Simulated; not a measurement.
# Charge state +1 of C_Si-V_C in SiC (F-43m), part 2 of 2

Aim: the structure, spin and electronic states of C_Si-V_C in SiC (F-43m) with charge +1. The model is a cell of 64 host atoms with 1 site emptied and 1 C put on a site of the host.

Plane-wave PAW DFT, LDA; relaxation and single points of a defect supercell at fixed charge in a uniform background.

So far. Step 2 (Geometry, LDA): Among the atoms that came to bonding distance: C30–C56 1.53 Å (from 1.87); C45–C56 1.53 Å (from 1.87); C52–C56 1.53 Å (from 1.87).

### 3. Single point on the relaxed structure

Level of this step: plane-wave PAW DFT, LDA; single point of a charged defect supercell on the structure relaxed with LDA.

Defect states can disperse in a cell of this size, so the energy is taken again at a 2×2×2 shifted mesh, on the relaxed structure. This run also reports how far each state near the gap is spread, and the spin density at the nuclei.

The sampling is now a 2×2×2 shifted mesh.

Contents of qp1_M1.point/input.yaml:

```yaml
crystal:
  checkpoint: "../qp1_M1.relax_smeared.run"
  host: checkpoint
total_charge: 1
basis:
  ecutwfc: 420
  xc_grid: 2
hamiltonian:
  xc: lda
kpoints:
  mp_grid: { grid: [2, 2, 2], shift: [0.5, 0.5, 0.5] }
magnetization:
  spin_polarized: true
  initial_magnetization: 1
  spin_locking: { lock_magnetization: hard }
scf:
  occupations: { method: fermi_dirac, width: 0.01 }
  max_iter: 60
output:
  forces: true
  eigenvalues: true
  charged_corrections:
    epsilon: 7.06
    static_epsilon: 10.43
    defect_position: [0.4375, 0.4375, 0.4375]
  eigenstates: { localisation: true }
  populations: true
  efg: {}
checkpoint:
  write: "../qp1_M1.point.run"
  compress: false
  write_wavefunctions: false
  write_every: 100000
```

Run with:

```
$ dft run input.yaml --threads 4 --pin off --max-ram 9420MiB --backend cpu --events-out ev --progress --plain --runs-dir out
```

Numbers of over 12 decimals in the logs are rounded to 6 here.

The log of the run:

```text
[...]
Warning: at least one further symmetry operation maps every atom of the structure, as the run holds it, onto an atom to within 2.19e-5 (fractional), and is not used: no operation is sought that the atoms, as the run holds them, miss by more than 2.00e-5, [...]
crystal.checkpoint: the structure is that of <dir>, a `relax` run, at its step 7: its result, under lda at a charge of 1 e; 63 atoms read, 0 with a starting moment; no density is read with it (checkpoint.read); crystal.structure_sha256 for this input is
[...]
Crystal: 63 atoms, lattice volume = 649.000 Å³
Basis set: ecut = 420 eV, 12797 PW (Γ), exchange–correlation on 120×120×120 points (8 copies of the dense FFT grid, shifted against one another)
Bands: 189, of which v1, the nominal top of the filled ones, is band 126 counted from 1 (125 counted from 0)
Symmetry: 1 space group operations
[...]
k-points: 4 of 8 (time reversal used)
[...]
Starting moments: Σ|m| = 1 μB on 63 of 63 sites
[...]
SCF iter   1: F=—  HF=-26725.082982 eV  |F-HF|=—  |Δ(HF+E_count)|=         —  Δρ=7.73e-2 (↑7.67e-2 ↓7.73e-2)  dr2=1.89e2  dr2_m=1.33e-1  M=1.000 μB ∫|m|=1.003 μB  β_m=0.30  ethr=3.10e-3  ⟨swp⟩=6.0  Hψ=6446  notcnv=0  defer=338
[...]
SCF iter  11: F=-26665.879576 eV  HF=-26665.879576 eV  |F-HF|=2.62e-9  |Δ(HF+E_count)|=  1.09e-11  Δρ=4.22e-7 (↑4.22e-7 ↓3.44e-7)  dr2=4.53e-9  dr2_m=4.21e-11  M=1.000 μB ∫|m|=1.054 μB  ethr=1.04e-11  ⟨swp⟩=3.0  Hψ=3335  notcnv=0
SCF 1 converged in 11 iterations: F = -26665.879576 eV  dr2 = 4.53e-9
[...]
SCF converged after 11 iterations
[...]
Magnetization: 1.0000 μB (126.0000 up, 125.0000 down)
Absolute magnetization: 1.0561 μB (∫|ρ↑−ρ↓|, with the PAW one-centre terms)
[...]
Per-site moments (μB) at R_I (Å): [(0.000816143, 0.771807), (0.000693359, 0.768770), (0.000693109, 0.768773), [... 60 left out ...]
Free energy (F): -26665.879576 eV
[...]
Internal energy: -26665.879576 eV  (E = F + TS)
E sigma→0 (E₀):  -26665.879576 eV
Fermi energy:    10.856834 (↑ 11.020790, ↓ 9.941143) eV
[...]
--- Forces (eV/Å), atoms counted from 1 ---
  atom   1  Si    -0.09956224    -0.10058505     0.10055215
  atom   2  Si    -0.00541815     0.09989272    -0.09958675
  [... 8 atoms left out ...]
  atom  11  Si     0.21522065    -0.31029117    -0.21380848
  [... 6 atoms left out ...]
  atom  18  Si     0.21488554     0.21411253     0.30917374
  [... 7 atoms left out ...]
  atom  26  Si     0.14844858    -0.08358613     0.01134376
  [... 3 atoms left out ...]
  atom  30  C     -0.13468914     0.22024048    -0.22108085
  [... 2 atoms left out ...]
  atom  33  Si    -0.31403694     0.21677483    -0.21713549
  [... 7 atoms left out ...]
  atom  41  Si    -0.01072729    -0.08417370    -0.14927923
  [... 1 atom left out ...]
  atom  43  Si    -0.08490610    -0.01192956    -0.14885571
  [... 1 atom left out ...]
  atom  45  C      0.22011916     0.21994498     0.13466381
  [... 6 atoms left out ...]
  atom  52  C      0.22133002    -0.13591828    -0.22112462
  [... 3 atoms left out ...]
  atom  56  C     -0.24025820    -0.23915877     0.24050248
  [... 7 atoms left out ...]
  max |Σ_I F_I| component: 2.26e-6 eV/Å
--- PAW observables at the nuclei: V_zz in 10²¹ V/m², potentials from the cell's mean, atoms counted from 1 ---
  [... 20 lines on atoms farther from the defect left out ...]
  atom  11  Si V_zz =    +6.754966   η = 0.0837   by run symmetry: allowed
            electrostatic potential = -1362.043028 V   contact ρ = 12690.241113 e/Å³   contact ρ_s (e/Å³): all electrons +0.248926, valence +0.251497
  [... 12 lines on atoms farther from the defect left out ...]
  atom  18  Si V_zz =    +6.751310   η = 0.0839   by run symmetry: allowed
[...]
atom  26  Si V_zz =    -0.989503   η = 0.9036   by run symmetry: allowed
[...]
atom  30  C  V_zz =    +1.307594   η = 0.8510   by run symmetry: allowed
[...]
atom  33  Si V_zz =    +6.780567   η = 0.0829   by run symmetry: allowed
[...]
atom  41  Si V_zz =    -0.990117   η = 0.9021   by run symmetry: allowed
[...]
atom  43  Si V_zz =    -0.989107   η = 0.9065   by run symmetry: allowed
[...]
atom  45  C  V_zz =    +1.307943   η = 0.8502   by run symmetry: allowed
[...]
atom  52  C  V_zz =    +1.307283   η = 0.8511   by run symmetry: allowed
[...]
atom  56  C  V_zz =    +1.118735   η = 0.0007   by run symmetry: allowed
[...]
--- Charged-cell corrections in eV (Makov–Payne, q = +1.000 e, ε = 7.060 of the electrons, 10.430 with the ions) ---
[...]
E_corr1          = +0.334201  (monopole, q²α_M/2εL)
  F Makov-Payne    = n/a  (the rows are of the electrons' constant alone; dft place-levels tells what screens the charge)
[...]
--- Band table (eV; the first three rows and the last of 8) ---
[...]
[... further k-points left out ...]
--- Löwdin populations: 63 sites ---
  site symbol       q [e]    m [muB]
     0     Si      2.9433     0.0042
     1     Si      2.9360     0.0024
  [... 8 atoms left out ...]
    10     Si      3.1441     0.0340
  [... 6 atoms left out ...]
    17     Si      3.1442     0.0340
  [... 7 atoms left out ...]
    25     Si      2.9716     0.0146
  [... 3 atoms left out ...]
    29      C      4.6492     0.0089
  [... 2 atoms left out ...]
    32     Si      3.1433     0.0340
  [... 7 atoms left out ...]
    40     Si      2.9716     0.0146
  [... 1 atom left out ...]
    42     Si      2.9716     0.0147
  [... 1 atom left out ...]
    44      C      4.6492     0.0089
  [... 6 atoms left out ...]
    51      C      4.6492     0.0089
  [... 3 atoms left out ...]
    55      C      3.9564     0.3506
  [... 7 atoms left out ...]
  spilling = 0.009579 (of n_electrons = 251.000000)
```

Wall time 83 s (4 threads of Arm Neoverse V1, shared host); peak memory 2.7 GiB.

The column dr2 measures how far the density is from self-consistency, as an energy; F and HF (Harris–Foulkes) agree once it is small.

Under LDA at a 2×2×2 shifted mesh the largest force component on this structure is 0.32 eV/Å, so it isn't at rest in these settings.

States next to the filling edge at the first k-point, on the run's own zero (eigenstates.tsv). The participation number counts the atoms that a state is spread over, of 63; bands count from 0.

```tsv
spin	band	energy (eV)	occupation	participation	largest share on	share
down	119	8.454	1.00	29.7	C63	0.10
down	120	8.454	1.00	29.7	C63	0.10
down	121	8.719	1.00	43.0	C15	0.04
down	122	8.761	1.00	17.2	Si11	0.12
down	123	8.901	1.00	39.3	C15	0.06
down	124	8.901	1.00	39.2	C39	0.06
down	125	10.934	0.00	12.5	C56	0.25
down	126	11.517	0.00	50.5	Si33	0.06
down	127	11.517	0.00	50.6	Si18	0.05
down	128	11.886	0.00	13.1	Si33	0.23
down	129	11.887	0.00	13.0	Si18	0.19
up	120	8.445	1.00	29.6	C63	0.10
up	121	8.710	1.00	43.0	C15	0.04
up	122	8.712	1.00	17.7	Si11	0.12
up	123	8.890	1.00	39.3	C15	0.06
up	124	8.890	1.00	39.3	C39	0.06
up	125	10.637	1.00	9.5	C56	0.30
up	126	11.494	0.00	47.0	Si33	0.07
up	127	11.494	0.00	47.2	Si18	0.06
up	128	11.831	0.00	42.9	C56	0.10
up	129	11.843	0.00	14.0	Si33	0.22
up	130	11.844	0.00	14.0	Si18	0.19
```

Under LDA at the first k-point of a 2×2×2 shifted mesh, the highest filled state is spin up, spread over 10 of 63 atoms, and the lowest empty one, 0.30 eV above it, is spin down, spread over 12 of 63 atoms.

Valence electrons by atom (Löwdin), nearest atoms first, with the excess over far atoms of the same element, which can also hold differences between inequivalent host sites (the log counts sites from 0):

```tsv
atom	distance from the centre (Å)	electrons	excess
C56	1.46	3.956	-0.996
C45	2.17	4.649	-0.303
C30	2.18	4.649	-0.303
C52	2.18	4.649	-0.303
Si11	2.43	3.144	0.195
Si18	2.44	3.144	0.195
Si33	2.44	3.143	0.194
Si41	3.13	2.972	0.023
```

The largest moments in the atoms' spheres: C56 0.15, C55 0.01, C47 0.01, C31 0.01, Si59 0.01, Si57 0.01 μB.

Isotropic hyperfine couplings from the contact spin densities (Fermi contact term with core polarisation, no dipolar part), the largest:

```tsv
atom	isotope	distance from the centre (Å)	contact spin density (e/Å³)	A (MHz)
Si59	29Si	3.88	0.348	-45.8
Si57	29Si	3.87	0.348	-45.8
Si58	29Si	3.87	0.347	-45.8
C55	13C	5.37	0.218	36.3
C47	13C	5.36	0.218	36.3
C31	13C	5.36	0.218	36.3
Si18	29Si	2.44	0.249	-32.8
Si11	29Si	2.43	0.249	-32.8
Si33	29Si	2.44	0.248	-32.7
C56	13C	1.46	0.129	21.5
```

From the caveats of place-levels on the LDA run of this state at a 2×2×2 shifted mesh, each cut to its opening words:

- charge +1 (1 μB): it parts from the run at its places by a charge that spreads by about 2.3 Å along one vector (1.5 Å or more is wide), by its potential at epsilon 7.06, taken [...]
- charge +1 (1 μB): the host's ions (past the first shell or, of a walk that freed a part, those that it held) aren't shown at rest: they stand up to 0.073 Å off their sites, 2.51 [...]
- charge +1 (1 μB): its displacements don't fall off away from the defect: farther atoms stand 0.018 Å off the host's places

### 4. Outcome

| Item | Value |
| --- | --- |
| charge | +1 |
| total moment | 1.00 μB, locked in the input |
| energy gained in the first finished relaxation of this state as set up | 4.94 eV, from the randomly displaced start |
| largest displacement from the ideal sites | 0.52 Å |
| atoms nearest to the centre | C 1.46, C 2.17, C 2.18, C 2.18, Si 2.43, Si 2.44, Si 2.44 Å |
| correction by place-levels, image charge and alignment (LDA) | -0.16 eV |
| highest filled state at the first k-point | spin up, spread over 10 of 63 atoms |
| lowest empty state at the first k-point | 0.30 eV above it, spin down, spread over 12 of 63 atoms |

In words: At charge +1 the cell relaxes by 4.94 eV from its start (a figure that depends in part on that start) in its first finished relaxation; after the last one (LDA) atoms stand up to 0.52 Å from the ideal sites; at the first k-point the highest filled state is spread over 10 of 63 atoms and the lowest empty one lies 0.30 eV above it. place-levels (LDA) holds charge +1 at 1 μB, and puts (+1/0) at 1.39 eV (with band filling) above the valence top, with a gap of 1.30 eV. The energy fell by 4.938 eV from the randomly displaced start; against the sites as typed, C56 ends farthest off, by 0.52 Å, once the mean shift is taken out. Against a neutral run at the same places, place-levels reads the difference in charge as wide (2.27 Å where it is widest against the cell, wide from 1.50 Å); the carrier so read can be that of either run. Keep in mind: the images are only 8.7 Å apart; LDA makes the gap too small and tends to spread out bound carriers; force components of up to 0.32 eV/Å remain in a run at the final settings.

[Logs are printed without paths, hosts, clocks, repeated set-up lines and the standing remarks that a program may print on its own settings, such as how far it seeks lower states.]

[Hosts, paths, dates, database ids (printed as entryN), source tags and the programs' standing remarks are cut or masked in the printed files.]

[A defect's name tells the site on which it was built; relaxed atoms can leave that site.]

[For some hosts the program warned that the k-mesh of the response run may be too coarse for force constants and the static dielectric constant; such warnings are not shown here.]
